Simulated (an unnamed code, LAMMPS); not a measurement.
## Amorphous Cd12Hg24S36 (72 atoms): a reference run and its variants

Density of this cell: 6.45 g/cm³. The cell holds 72 atoms: 12 Cd, 24 Hg and 36 S. Its edges and angles: a = 12.348 Å, b = 12.348 Å, c = 12.348 Å, α = 90.0°, β = 90.0°, γ = 90.0°. 72 atoms (12 Cd, 24 Hg, 36 S) placed at random at 6.45 g/cm³, melted at 2500 K for 10 ps at fixed volume with the Stillinger-Weber II-VI potential (Zhou et al., Phys. Rev. B 88, 085309 (2013)). Quenched from 2500 K to 100 K at 1000 K/ps and fixed volume, held 5 ps, then minimised at fixed cell.

Geometry: as in the input.

Reference run: Kohn-Sham DFT, PBE, PAW (set soft_2, large core), plane waves (unnamed code), cutoff 420 eV, Γ point, fermi-dirac smearing of 0.025 eV.

* r.m.s. force component: 0.3983 eV/Å
* pressure: -1.703 GPa
* spacing of highest filled and lowest empty level: 0.0606 eV
* SCF cycles: 14
* time: 48 s on 4 threads of Arm Neoverse V1, shared host

Variants, in no order:
A. cutoff 200 eV
B. cutoff 500 eV
C. basis.ecutwfc = "58.8 Ry", basis.precision = "f64" and scf.eigensolver.kind = "davidson"
D. small-core PAW

**Question.** Rank the variants by how far their forces lie from the reference's, least first.

B, C, D, A.

```csv
variant,"Δ force, r.m.s. (meV/Å)",share of r.m.s. force (%)
B. cutoff 500 eV,0.174,0.0438
"C. basis.ecutwfc = "58.8 Ry", basis.precision = "f64" and scf.eigensolver.kind = "davidson"",0.278,0.0698
D. small-core PAW,0.666,0.167
A. cutoff 200 eV,64.0,16.1
```

[Logs are printed without paths, hosts, clocks, repeated set-up lines and the standing remarks that a program may print on its own settings, such as how far it seeks lower states.]

[Hosts, paths, dates, database ids (printed as entryN), source tags and the programs' standing remarks are cut or masked in the printed files.]
